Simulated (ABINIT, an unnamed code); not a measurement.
## Zr (Zirconium): heat capacity C_V against temperature, fitted and tested on a withheld row

System: Zr (Zirconium), 2 Zr in the cell, space group P6_3/mmc. Cell as run: a = 3.185, b = 3.185, c = 5.122 Å, angles 90.0, 90.0, 120.0°, 2 atoms.

Method: DFT PBEsol, scalar-relativistic, plane waves, PseudoDojo norm-conserving pseudopotentials (ABINIT 10.8.3). Settings shared by all rows: cutoff 29 Ha, 12×12×6 k-mesh, nonlocal form Legendre, Gaussian occupations, smearing width 0.01 Ha, 3×3×2 q-mesh, DOS mesh 16×16×9. The base run prints -0.47 GPa, mostly the error of a finite basis; the relaxation, with a smoothed and higher cutoff, had brought the cell to rest. These are harmonic frequencies at zero temperature: anharmonic shifts and linewidths and thermal expansion are left out. Electron-phonon sums were run after this but are left out, since no second program bore their λ out within 30 %; a λ that a log prints is not taken as a result. The cutoff lies under the value recommended for these files.

Harmonic thermodynamic functions per atom, summed over the density of states scaled to three modes an atom; melting is ignored.

Computed values, one withheld:

| temperature (K) | heat capacity C_V (J/mol-atom/K) |
| --- | --- |
| 0 | 0.00 |
| 50 | 10.45 |
| 100 | 19.10 |
| 200 | 23.24 |
| 300 | 24.16 |
| 400 | 24.50 |
| 500 | 24.66 |
| 600 | 24.74 |
| 700 | 24.80 |
| 800 | 24.83 |
| 900 | 24.85 |
| 1000 | ? |

What heat capacity C_V should the row at temperature = 1000 K hold? Fit a suitable law to the other rows.

**Law.** At high temperature the harmonic heat capacity approaches 3R as C_V = 3R (1 − Θ²/20T² + b/T⁴), a parabola in 1/T², with Θ the second-moment Debye temperature. Only rows above 0.85 × 3R are used. In symbols, C_V = c0 + c1 w + c2 w², w = 10⁴/T², with heat capacity C_V in J/mol-atom/K.

**Fit.** Least squares on 8 rows gives c0 = 24.942, c1 = -7.1888 and c2 = 1.5196.

| temperature (K) | w | computed | fit | computed − fit |
| --- | --- | --- | --- | --- |
| 200 | 0.25 | 23.24 | 23.240 | 0.000 |
| 300 | 0.11111 | 24.16 | 24.162 | -0.002 |
| 400 | 0.0625 | 24.50 | 24.499 | 0.001 |
| 500 | 0.04 | 24.66 | 24.657 | 0.003 |
| 600 | 0.027778 | 24.74 | 24.743 | -0.003 |
| 700 | 0.020408 | 24.80 | 24.796 | 0.004 |
| 800 | 0.015625 | 24.83 | 24.830 | 0.000 |
| 900 | 0.012346 | 24.85 | 24.853 | -0.003 |

The intercept, 24.94, stands against 3R = 24.94 J/(mol K). From the linear term, Θ = √(−20 × 10⁴ c1 / c0) = 240 K.

**Prediction.** At temperature = 1000 K, w = 0.01, so the law predicts 24.870 J/mol-atom/K. The computed value is 24.87 J/mol-atom/K, within one unit of its last digit of the prediction. The row lies beyond the fitted rows, so this is an extrapolation. The miss is of the size of the rounding of the printed values.

Wall times in the study that this comes from, which may hold more runs than are used here (ABINIT, PBEsol, Zr, 2 atoms, k-mesh 12×12×6, cutoff 29 Ha), on shared hosts:

| run | q-mesh | hardware | wall time |
| --- | --- | --- | --- |
| single point | – | 16 MPI ranks of Arm Neoverse V2 | 7.7 s |
| phonons by linear response | 3×3×2 | 16 MPI ranks of Arm Neoverse V2 | 12 min |
| phonon density of states | 3×3×2 | 1 thread of Arm Neoverse V2 | 0.58 s |

Each time is that of one step. Some steps read the files of earlier runs, which need not all be listed here.

[Hosts, paths, dates, database ids (printed as entryN), source tags and the programs' standing remarks are cut or masked in the printed files.]
